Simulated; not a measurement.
# Rb2PtC2 (P-3m1): V_C, q = +3

Aim: the structure, spin and electronic states of V_C in Rb2PtC2 (P-3m1) with charge +3. The model is a cell of 40 host atoms with 1 C taken out.

Method: plane-wave PAW DFT, LDA; relaxation and single points of a defect supercell at fixed charge in a uniform background.

## Step 1: Set-up

The cell holds 39 atoms: 16 Rb, 8 Pt and 15 C. Cell: a = 10.428 Å, b = 10.428 Å, c = 10.328 Å, α = 90.0°, β = 90.0°, γ = 120.0°. It derives from Rb2PtC2 (space group P-3m1). Nearest the centre at fractional (0.500, 0.500, 0.689): C39 at 1.27 Å, Pt38 at 1.95 Å, Rb26 at 3.05 Å, Rb36 at 3.05 Å, Rb6 at 3.05 Å, Pt33 at 3.21 Å, Rb17 at 3.50 Å, Rb37 at 3.50 Å. The cell carries charge +3.

As a file:

```xyz
39
Lattice="10.4279 0.0000 0.0000 -5.2139 9.0308 0.0000 0.0000 0.0000 10.3276" Properties=species:S:1:pos:R:3 pbc="T T T"
Rb    0.0000    3.0103    1.4300
Rb    2.6070    1.5051    3.7338
Pt    0.0000    0.0000    0.0000
C     0.0000    0.0000    3.2145
C     0.0000    0.0000    1.9493
Rb    0.0000    3.0103    6.5938
Rb    2.6070    1.5051    8.8976
Pt    0.0000    0.0000    5.1638
C     0.0000    0.0000    8.3783
C     0.0000    0.0000    7.1131
Rb   -2.6070    7.5257    1.4300
Rb    0.0000    6.0205    3.7338
Pt   -2.6070    4.5154    0.0000
C    -2.6070    4.5154    3.2145
C    -2.6070    4.5154    1.9493
Rb   -2.6070    7.5257    6.5938
Rb    0.0000    6.0205    8.8976
Pt   -2.6070    4.5154    5.1638
C    -2.6070    4.5154    8.3783
C    -2.6070    4.5154    7.1131
Rb    5.2139    3.0103    1.4300
Rb    7.8209    1.5051    3.7338
Pt    5.2139    0.0000    0.0000
C     5.2139    0.0000    3.2145
C     5.2139    0.0000    1.9493
Rb    5.2139    3.0103    6.5938
Rb    7.8209    1.5051    8.8976
Pt    5.2139    0.0000    5.1638
C     5.2139    0.0000    8.3783
C     5.2139    0.0000    7.1131
Rb    2.6070    7.5257    1.4300
Rb    5.2139    6.0205    3.7338
Pt    2.6070    4.5154    0.0000
C     2.6070    4.5154    3.2145
C     2.6070    4.5154    1.9493
Rb    2.6070    7.5257    6.5938
Rb    5.2139    6.0205    8.8976
Pt    2.6070    4.5154    5.1638
C     2.6070    4.5154    8.3783
```

Known beforehand: the electronic dielectric constant, (3.67, 3.67, 15.05), and the static one, (5.92, 5.92, 24.64), computed on the host (DFPT, LDA).

The cell's shortest repeat is 10.3 Å.

The total moment is held at 1 μB.

## Step 2: Geometry, LDA

Each atom starts 0.05 Å or so off its site in a random direction: a symmetric start keeps its symmetry, and would miss off-centre moves and Jahn–Teller distortions. Forces are taken at one point at (¼, ¼, ¼). The cell holds 3 electrons fewer than the neutral one, with a uniform background that keeps it neutral on the whole. The electron count is odd, so at least one spin is unpaired; this run locks the moment at 1 μB.

Contents of qp3_M1.relax/input.yaml:

```yaml
crystal:
  lattice:
    - [5.2139449, 3.0e-08, 0.0]
    - [-2.60697247, 4.51540872, 0.0]
    - [0.0, 0.0, 5.16378908]
  atoms:
    - { symbol: Rb, position: [0.33333333, 0.66666667, 0.27692564] }
    - { symbol: Rb, position: [0.66666667, 0.33333333, 0.72307436] }
    - { symbol: Pt, position: [0.0, 0.0, 0.0] }
    - { symbol: C, position: [0.0, 0.0, 0.62250056] }
    - { symbol: C, position: [0.0, 0.0, 0.37749944] }
  supercell: [2, 2, 2]
  defects: [{ vacancy: 39 }]
total_charge: 3
basis:
  ecutwfc: 420
  xc_grid: 2
hamiltonian:
  xc: lda
kpoints:
  mp_grid: { grid: [1, 1, 1], shift: [0.25, 0.25, 0.25] }
magnetization:
  spin_polarized: true
  initial_magnetization: 1
  spin_locking: { lock_magnetization: hard }
scf:
  occupations: { method: fixed }
  max_iter: 100
output:
  forces: true
  charged_corrections: { epsilon: [3.67, 3.67, 15.05], static_epsilon: [5.92, 5.92, 24.64] }
relax:
  f_tol: 0.02
  max_steps: 80
  random_displacement: { amplitude: 0.05, seed: 9882 }
checkpoint:
  write: "../qp3_M1.relax.run"
  compress: false
  write_wavefunctions: true
  write_every: 100000
```

The run is started by

```
$ dft run input.yaml --threads 4 --pin off --max-ram 6594MiB --backend cpu --events-out ev --progress --plain --runs-dir out
```

Numbers of over 12 decimals in the logs are rounded to 6 here.

Log:

```text
[... repeated set-up lines and file paths are left out, and long positions are rounded to six places ...]
Engine: dft, aarch64-unknown-linux-gnu
Pseudopotentials: kind: paw
Pseudopotential: Rb, paw, valence charge 9, recommended cutoff 420 eV (normal), Rb.paw
Pseudopotential: Pt, paw, valence charge 18, recommended cutoff 420 eV (normal), Pt.paw
Pseudopotential: C, paw, valence charge 4, recommended cutoff 420 eV (normal), C.paw
Functional definition: SPW92
  exchange = slater_x
  correlation = pw_c
Crystal: 39 atoms, lattice volume = 972.573 Å³
Basis set: ecut = 420 eV, 19037 PW (Γ), exchange–correlation on 144×144×144 points (8 copies of the dense FFT grid, shifted against one another)
Bands: 212, of which v1, the nominal top of the filled ones, is band 173 counted from 1 (172 counted from 0)
Symmetry: 1 space group operations
k-points: 1
Non-local potential: Rb, projectors of the file, l = 0: 3, l = 1: 2, l = 2: 2
Non-local potential: Pt, projectors of the file, l = 0: 3, l = 1: 2, l = 2: 2, l = 3: 1
Non-local potential: C, projectors of the file, l = 0: 2, l = 1: 2, l = 2: 1
PAW form: soft (Blöchl's): semilocal exchange-correlation on the pseudo side does not see the compensation charge
PAW frozen core: Rb, regenerated for the run's functional, and the local potential with it (the file was generated under x = pbe(κ = 0.804, μ = 0.219515), c = pbe(β = 0.066725))
PAW frozen core: Pt, regenerated for the run's functional, and the local potential with it (the file was generated under x = pbe(κ = 0.804, μ = 0.219515), c = pbe(β = 0.066725))
PAW frozen core: C, regenerated for the run's functional, and the local potential with it (the file was generated under x = pbe(κ = 0.804, μ = 0.219515), c = pbe(β = 0.066725))
PAW one-centre angular grid: Rb, 110 points (default); XC on 64 Gauss nodes
PAW one-centre angular grid: Pt, 590 points (default); XC on 64 Gauss nodes
PAW one-centre angular grid: C, 110 points (default); XC on 64 Gauss nodes
Initial density: superposition of atomic densities (chi_scale 0.1, normalization cell, long waves kept (reshape's long-wave potential 0.06 eV rms))
Starting moments: Σ|m| = 1 μB on 39 of 39 sites
Initial wavefunctions: pseudopotential atomic-orbital guess
Functional: x = slater, c = lda
SCF iter   1: F=—  HF=-152385.064035 eV  |F-HF|=—  |Δ(HF+E_count)|=         —  Δρ=5.72e-2 (↑5.56e-2 ↓5.72e-2)  dr2=1.99e2  dr2_m=6.22e-2  M=1.000 μB ∫|m|=1.021 μB  β_m=0.30  ethr=3.10e-3  ⟨swp⟩=4.0  Hψ=1372  notcnv=0  defer=74
preconditioner: auto → Resta (q_TF=auto, 2.295 Å⁻¹)  ε∞=4.2  [insulator: Δε(μ)=0.015 eV  Ē_g=10.438 eV  n_scr=210 (ndim 8)  ℏωp=18.8 eV  f_vac=0.000  ε∞_Penn≈4.2]
spin=Collinear: Resta preconditioning applied to the charge; magnetization (m = ρ↑ − ρ↓) channel mixes plain (no charge-response kernel on spin).
SCF iter   2: F=—  HF=-152355.341972 eV  |F-HF|=—  |Δ(HF+E_count)|=    2.97e1  Δρ=2.14e-2 (↑1.96e-2 ↓2.14e-2)  dr2=1.65e1  dr2_m=1.29e-1  M=1.000 μB ∫|m|=1.048 μB  β_m=0.31  ethr=3.10e-3  ⟨swp⟩=3.0  Hψ=963  notcnv=0  defer=74
SCF iter   3: F=—  HF=-152352.790889 eV  |F-HF|=—  |Δ(HF+E_count)|=    2.55e0  Δρ=1.48e-2 (↑1.28e-2 ↓1.48e-2)  dr2=7.02e0  dr2_m=8.64e-2  M=1.000 μB ∫|m|=1.058 μB  β_m=0.42  ethr=3.10e-3  ⟨swp⟩=3.0  Hψ=610  notcnv=0  defer=74
SCF iter   4: F=—  HF=-152352.425273 eV  |F-HF|=—  |Δ(HF+E_count)|=   3.66e-1  Δρ=2.04e-2 (↑1.80e-2 ↓2.04e-2)  dr2=4.93e1  dr2_m=8.60e-2  M=1.000 μB ∫|m|=1.211 μB  β_m=0.37  ethr=2.03e-3  ⟨swp⟩=2.5  Hψ=505  notcnv=0  defer=74  recentre
SCF iter   5: F=—  HF=-152351.815146 eV  |F-HF|=—  |Δ(HF+E_count)|=   6.10e-1  Δρ=9.56e-3 (↑7.39e-3 ↓9.56e-3)  dr2=5.04e0  dr2_m=8.25e-2  M=1.000 μB ∫|m|=1.065 μB  β_m=0.35  ethr=2.03e-3  ⟨swp⟩=3.0  Hψ=610  notcnv=0  defer=74
SCF iter   6: F=—  HF=-152351.255205 eV  |F-HF|=—  |Δ(HF+E_count)|=   5.60e-1  Δρ=6.17e-3 (↑3.38e-3 ↓6.17e-3)  dr2=2.40e0  dr2_m=5.19e-2  M=1.000 μB ∫|m|=1.083 μB  β_m=0.36  ethr=1.46e-3  ⟨swp⟩=2.5  Hψ=486  notcnv=0  defer=74
SCF iter   7: F=—  HF=-152351.195939 eV  |F-HF|=—  |Δ(HF+E_count)|=   5.93e-2  Δρ=4.90e-3 (↑3.13e-3 ↓4.90e-3)  dr2=1.56e0  dr2_m=4.95e-2  M=1.000 μB ∫|m|=1.073 μB  β_m=0.68  ethr=6.97e-4  ⟨swp⟩=1.0  Hψ=462  notcnv=0  defer=72
SCF iter   8: F=—  HF=-152351.202449 eV  |F-HF|=—  |Δ(HF+E_count)|=   6.51e-3  Δρ=4.38e-3 (↑2.74e-3 ↓4.38e-3)  dr2=1.31e0  dr2_m=1.87e-2  M=1.000 μB ∫|m|=1.102 μB  β_m=0.58  ethr=4.52e-4  ⟨swp⟩=2.0  Hψ=360  notcnv=0  defer=73
SCF iter   9: F=—  HF=-152351.129352 eV  |F-HF|=—  |Δ(HF+E_count)|=   7.31e-2  Δρ=6.72e-3 (↑1.31e-3 ↓6.72e-3)  dr2=1.42e0  dr2_m=9.49e-2  M=1.000 μB ∫|m|=1.272 μB  β_m=0.74  ethr=3.78e-4  ⟨swp⟩=1.0  Hψ=356  notcnv=0  defer=73
SCF iter  10: F=—  HF=-152351.141597 eV  |F-HF|=—  |Δ(HF+E_count)|=   1.22e-2  Δρ=8.63e-3 (↑1.83e-3 ↓8.63e-3)  dr2=4.21e0  dr2_m=1.19e-1  M=1.000 μB ∫|m|=2.480 μB  β_m=0.78  ethr=3.78e-4  ⟨swp⟩=1.0  Hψ=462  notcnv=0  defer=73  recentre
SCF iter  11: F=—  HF=-152351.160473 eV  |F-HF|=—  |Δ(HF+E_count)|=   1.89e-2  Δρ=8.20e-3 (↑1.08e-3 ↓8.20e-3)  dr2=2.50e0  dr2_m=1.38e-1  M=1.000 μB ∫|m|=1.991 μB  β_m=0.64  ethr=3.78e-4  ⟨swp⟩=1.5  Hψ=358  notcnv=0  defer=74
SCF iter  12: F=—  HF=-152351.158385 eV  |F-HF|=—  |Δ(HF+E_count)|=   2.09e-3  Δρ=5.41e-3 (↑1.45e-3 ↓5.41e-3)  dr2=1.40e0  dr2_m=5.10e-2  M=1.000 μB ∫|m|=1.286 μB  β_m=0.44  ethr=3.78e-4  ⟨swp⟩=2.0  Hψ=410  notcnv=0  defer=73
SCF iter  13: F=—  HF=-152351.113577 eV  |F-HF|=—  |Δ(HF+E_count)|=   4.48e-2  Δρ=2.64e-3 (↑9.41e-4 ↓2.64e-3)  dr2=3.87e-1  dr2_m=1.06e-2  M=1.000 μB ∫|m|=1.454 μB  β_m=0.61  ethr=3.78e-4  ⟨swp⟩=1.0  Hψ=411  notcnv=0  defer=68
SCF iter  14: F=—  HF=-152351.107504 eV  |F-HF|=—  |Δ(HF+E_count)|=   6.07e-3  Δρ=2.77e-3 (↑5.72e-4 ↓2.77e-3)  dr2=1.97e-1  dr2_m=2.10e-2  M=1.000 μB ∫|m|=2.192 μB  β_m=0.26  ethr=1.12e-4  ⟨swp⟩=1.0  Hψ=356  notcnv=0  defer=70
SCF iter  15: F=—  HF=-152351.108849 eV  |F-HF|=—  |Δ(HF+E_count)|=   1.34e-3  Δρ=1.72e-3 (↑4.22e-4 ↓1.72e-3)  dr2=6.95e-2  dr2_m=8.19e-3  M=1.000 μB ∫|m|=2.277 μB  β_m=0.28  ethr=5.72e-5  ⟨swp⟩=1.5  Hψ=358  notcnv=0  defer=70
SCF iter  16: F=—  HF=-152351.112140 eV  |F-HF|=—  |Δ(HF+E_count)|=   3.29e-3  Δρ=2.19e-3 (↑3.76e-4 ↓2.19e-3)  dr2=2.08e-1  dr2_m=8.41e-3  M=1.000 μB ∫|m|=2.624 μB  β_m=0.59  ethr=2.01e-5  ⟨swp⟩=2.5  Hψ=549  notcnv=0  defer=75  recentre
SCF iter  17: F=—  HF=-152351.109769 eV  |F-HF|=—  |Δ(HF+E_count)|=   2.37e-3  Δρ=1.19e-3 (↑2.76e-4 ↓1.19e-3)  dr2=5.12e-2  dr2_m=3.41e-3  M=1.000 μB ∫|m|=2.026 μB  β_m=0.54  ethr=2.01e-5  ⟨swp⟩=2.0  Hψ=409  notcnv=0  defer=75
[...]
NSCF: frozen V_eff on 1 k-points
the band table was solved once a step of the walk had ended and its energy, with any forces and stress, was formed, with the checks that follow a solve (2013 applications of the Hamiltonian). They found nothing against the state; [...]
SCF converged after 16 iterations
Stability checked in part: among states of this total moment the steps that led to this state did not find it unstable. No probe was made; neither looks for a lower state of another moment (fixed_total_moment; see scf.lower_state_search)
Magnetization: 1.0000 μB (173.0000 up, 172.0000 down)
Absolute magnetization: 1.3159 μB (∫|ρ↑−ρ↓|, with the PAW one-centre terms)
Spin contamination: 0.0399 ħ² per cell (⟨S²⟩ above its minimum at these occupations)
Per-site moments (μB) at R_I (Å): [(0.000220204, 1.238935), (0.000383621, 1.242883), (0.075594, 0.802285), [... 36 left out ...]
Free energy (F): -152352.221682 eV
Harris-Foulkes:  -152352.221682 eV  (|F-HF|=8.73e-11)
Internal energy: -152352.221682 eV  (E = F + TS)
E sigma→0 (E₀):  -152352.221682 eV
Fermi energy:    5.952867 (↑ 5.895465, ↓ 5.952867) eV
--- Per-component energies (eV) ---
  E_band       = -4379.812220
  E_kinetic    = 9486.676032
  E_local      = -35863.537262  (includes V_loc(G=0)·N_el)
  E_nonlocal   = 4917.206120
  E_hartree    = 12821.013677
  E_xc         = -4828.968022
  E_vxc        = -5448.119840  (∫ρ·V_xc dr)
  E_paw        = -115171.818882  (= ΣΔE_a)
  E_vpaw       = -3114.065901  (= ΣTr[D̂ρ^β])
  E_aug_tail   = 0.001611  (compensation charges beyond the density's cutoff)
  E_ewald      = -23721.788545
  E_core_change = 8.993591  (= ΣΔE_core)
  E_smearing   = -0.000000  (= −TS)
  E_closure    = 0.000000  (closes the sum)
  E_deformation_potential = 40.197937  (in the stress; not in F)
  Σ components = -152352.221682   (vs F -152352.221682, Δ=0.00e0)
--- Forces (eV/Å), atoms counted from 1 ---
  atom   1  Rb    -0.00060716    -0.00004409     0.00061349
  atom   2  Rb    -0.00002646     0.00060766    -0.00103973
  atom   3  Pt     0.00122622     0.00014238    -0.00102327
  atom   4  C     -0.00085922     0.00027912    -0.00087353
  atom   5  C     -0.00064888     0.00015513     0.00154139
  atom   6  Rb    -0.00097939    -0.00156648    -0.00018075
  atom   7  Rb    -0.00034077    -0.00078321     0.00053889
  atom   8  Pt     0.00061177    -0.00071613     0.00015075
  atom   9  C      0.00009664     0.00130537    -0.00109118
  atom  10  C      0.00056316     0.00141410    -0.00055097
  atom  11  Rb     0.00061069     0.00041527    -0.00077621
  atom  12  Rb    -0.00035525    -0.00058462    -0.00077028
  atom  13  Pt     0.00073946    -0.00075505    -0.00087981
  atom  14  C      0.00046507    -0.00118722     0.00257263
  atom  15  C     -0.00047061     0.00120159    -0.00139872
  atom  16  Rb    -0.00023902    -0.00071016     0.00052029
  atom  17  Rb    -0.00021255     0.00025461     0.00060032
  atom  18  Pt    -0.00085384     0.00067191     0.00052417
  atom  19  C     -0.00019795     0.00217787    -0.00106789
  atom  20  C      0.00135183    -0.00095370    -0.00059046
  atom  21  Rb    -0.00071899     0.00037453    -0.00040165
  atom  22  Rb     0.00104782     0.00028632    -0.00057257
  atom  23  Pt     0.00055547    -0.00087084    -0.00025173
  atom  24  C      0.00238022     0.00110121     0.00186012
  atom  25  C     -0.00134166    -0.00027917    -0.00074526
  atom  26  Rb    -0.00044154    -0.00044599     0.00022350
  atom  27  Rb    -0.00110400    -0.00166607     0.00017758
  atom  28  Pt    -0.00105107    -0.00114594     0.00182935
  atom  29  C     -0.00175809    -0.00056707    -0.00114692
  atom  30  C      0.00013932     0.00327982     0.00096158
  atom  31  Rb    -0.00029415     0.00019924    -0.00087561
  atom  32  Rb     0.00030325     0.00005889    -0.00007476
  atom  33  Pt     0.00401200     0.00359080    -0.00786712
  atom  34  C     -0.00165405    -0.00092686    -0.00575476
  atom  35  C     -0.00112569    -0.00149384     0.00350257
  atom  36  Rb     0.00081426    -0.00224585     0.00049142
  atom  37  Rb     0.00017142    -0.00046496    -0.00032081
  atom  38  Pt     0.00564683     0.00538605     0.00779607
  atom  39  C     -0.00545321    -0.00549766     0.00434968
  max |Σ_I F_I| component: 3.03e-6 eV/Å
--- Charged-cell corrections in eV (Makov–Payne, q = +3.000 e, ε = [5.920, 5.920, 24.640]) ---
  F (periodic)     = -152352.221682  (uncorrected; the corrections below are reported, never added to it)
  E_corr1          = +1.666668  (monopole, q²α_M/2ε̄L, of the cell on which ε is isotropic)
  F Makov-Payne    = -152350.555013  (F + E_corr1; no measured alignment; for a localised charge, not one spread in a band: unchecked)
  no potential alignment in this run, which stands beside a crystal: run the host's input off dft write-host-input, and read the two finished runs by dft place-levels (neither reads a slab, a wire or a sheet, whose cell leaves a vacuum)
--- Band table (eV) ---
  k-point 0 ↑: bands = ["-93.1423", "-91.8689", "-91.1370", "-91.1250", [... 204 left out ...] "11.6721", "11.7056", "11.7640", "11.8109"]
  k-point 0 ↓: bands = ["-93.1518", "-91.8706", "-91.0813", "-91.0708", [... 204 left out ...] "11.6850", "11.7196", "11.7748", "11.8223"]
--- Relaxed structure (7 steps of the walk, 7 accepted, 0 SCFs on fresh bases) ---
  F+E_penalty+E_count = -152352.22168174 eV   max|allowed force component| = 7.867e-3 eV/Å
  atoms:
    - { symbol: Rb, position: [0.155443, 0.327478, 0.140107] }
    - { symbol: Rb, position: [0.329673, 0.158871, 0.356836] }
    - { symbol: Pt, position: [0.001160, 0.000114, -0.000484] }
    - { symbol: C, position: [-0.000498, 0.000452, 0.311178] }
    - { symbol: C, position: [0.000808, -0.000389, 0.187984] }
    - { symbol: Rb, position: [0.166236, 0.332305, 0.636602] }
    - { symbol: Rb, position: [0.329510, 0.156707, 0.860821] }
    - { symbol: Pt, position: [-0.000879, 0.000272, 0.499687] }
    - { symbol: C, position: [0.000676, 0.000714, 0.811195] }
    - { symbol: C, position: [6.313779220133708e-6, 0.000204, 0.687933] }
    - { symbol: Rb, position: [0.167254, 0.833691, 0.134943] }
    - { symbol: Rb, position: [0.329713, 0.670776, 0.356078] }
    - { symbol: Pt, position: [-9.634089653492994e-5, 0.500887, -0.000346] }
    - { symbol: C, position: [0.000524, 0.499699, 0.311469] }
    - { symbol: C, position: [0.000978, 0.501568, 0.188304] }
    - { symbol: Rb, position: [0.167154, 0.833897, 0.630810] }
    - { symbol: Rb, position: [0.327264, 0.671073, 0.860104] }
    - { symbol: Pt, position: [0.001365, 0.499441, 0.500114] }
    - { symbol: C, position: [-0.000243, 0.499377, 0.811495] }
    - { symbol: C, position: [0.000886, 0.499716, 0.688133] }
    - { symbol: Rb, position: [0.673647, 0.328482, 0.141824] }
    - { symbol: Rb, position: [0.833402, 0.167038, 0.368537] }
    - { symbol: Pt, position: [0.499899, -0.000677, -0.000661] }
    - { symbol: C, position: [0.501025, 0.000797, 0.311095] }
    - { symbol: C, position: [0.499329, -0.000428, 0.187933] }
    - { symbol: Rb, position: [0.668999, 0.334132, 0.637974] }
    - { symbol: Rb, position: [0.833880, 0.166812, 0.861108] }
    - { symbol: Pt, position: [0.501239, 0.001548, 0.499730] }
    - { symbol: C, position: [0.501373, 0.000274, 0.811134] }
    - { symbol: C, position: [0.501142, 0.000905, 0.687794] }
    - { symbol: Rb, position: [0.672345, 0.844710, 0.141149] }
    - { symbol: Rb, position: [0.841877, 0.670791, 0.357109] }
    - { symbol: Pt, position: [0.501043, 0.500709, -0.001276] }
    - { symbol: C, position: [0.500263, 0.499922, 0.320006] }
    - { symbol: C, position: [0.500344, 0.500047, 0.196036] }
    - { symbol: Rb, position: [0.666935, 0.834700, 0.637815] }
    - { symbol: Rb, position: [0.844547, 0.673049, 0.860882] }
    - { symbol: Pt, position: [0.500587, 0.499941, 0.498925] }
    - { symbol: C, position: [0.501314, 0.500995, 0.825133] }
```

Wall time 3.8 min (4 threads of Arm Neoverse V2, shared host); peak memory 2.3 GiB; 15 min of CPU time.

Relaxation path:

```tsv
step	energy less that of the first step (eV)	largest force component (eV/Å)
1	0.0000	9.7181
2	-0.9642	2.4185
3	-1.0943	0.8732
4	-1.1108	0.0445
5	-1.1110	0.0428
6	-1.1114	0.0213
7	-1.1114	0.0079
```

The atoms that moved most (Å, from the sites as typed, ahead of the random displacement, the mean shift of all atoms taken out):

```tsv
atom	dx	dy	dz	length
C39	0.005	0.007	0.142	0.143
Rb21	0.094	-0.046	0.034	0.110
Rb1	-0.090	-0.055	0.016	0.107
Rb31	-0.004	0.100	0.027	0.104
Rb17	-0.090	0.037	-0.016	0.099
Rb37	0.080	0.055	-0.008	0.097
Rb7	0.008	-0.092	-0.008	0.093
Rb12	-0.063	0.035	-0.057	0.092
```

Final coordinates:

```xyz
39
Lattice="10.4279 0.0000 0.0000 -5.2139 9.0308 0.0000 0.0000 0.0000 10.3276" Properties=species:S:1:pos:R:3 pbc="T T T"
Rb   -0.0865    2.9574    1.4470
Rb    2.6094    1.4347    3.6853
Pt    0.0115    0.0010   -0.0050
C    -0.0075    0.0041    3.2137
C     0.0105   -0.0035    1.9414
Rb    0.0009    3.0010    6.5746
Rb    2.6190    1.4152    8.8902
Pt   -0.0106    0.0025    5.1606
C     0.0033    0.0064    8.3777
C    -0.0010    0.0018    7.1047
Rb   -2.6027    7.5289    1.3936
Rb   -0.0592    6.0577    3.6774
Pt   -2.6126    4.5234   -0.0036
C    -2.5999    4.5127    3.2167
C    -2.6050    4.5296    1.9447
Rb   -2.6048    7.5308    6.5147
Rb   -0.0863    6.0603    8.8828
Pt   -2.5898    4.5104    5.1650
C    -2.6063    4.5098    8.3808
C    -2.5962    4.5128    7.1067
Rb    5.3120    2.9665    1.4647
Rb    7.8197    1.5085    3.8061
Pt    5.2164   -0.0061   -0.0068
C     5.2205    0.0072    3.2129
C     5.2092   -0.0039    1.9409
Rb    5.2341    3.0175    6.5887
Rb    7.8259    1.5064    8.8932
Pt    5.2188    0.0140    5.1610
C     5.2268    0.0025    8.3770
C     5.2211    0.0082    7.1032
Rb    2.6069    7.6284    1.4577
Rb    5.2815    6.0578    3.6881
Pt    2.6142    4.5218   -0.0132
C     2.6101    4.5147    3.3049
C     2.6103    4.5158    2.0246
Rb    2.6026    7.5380    6.5871
Rb    5.2976    6.0782    8.8908
Pt    2.6134    4.5149    5.1527
C     2.6155    4.5244    8.5216
```

The largest force component ends at 0.0079 eV/Å, within the tolerance of 0.02 eV/Å. The energy fell by 1.11 eV, counted from the randomly displaced start.

Neighbours of the ideal centre at the end:

```tsv
atom	distance (Å)
C39	1.409
Pt38	1.960
Rb6	3.062
Rb36	3.068
Rb26	3.069
Pt33	3.201
Rb7	3.573
Rb17	3.574
Rb37	3.584
```

(Continued in part 2 of 2.)

[Logs are printed without paths, hosts, clocks, repeated set-up lines and the standing remarks that a program may print on its own settings, such as how far it seeks lower states.]

[Hosts, paths, dates, database ids (printed as entryN), source tags and the programs' standing remarks are cut or masked in the printed files.]

[A defect's name tells the site on which it was built; relaxed atoms can leave that site.]

[For some hosts the program warned that the k-mesh of the response run may be too coarse for force constants and the static dielectric constant; such warnings are not shown here.]
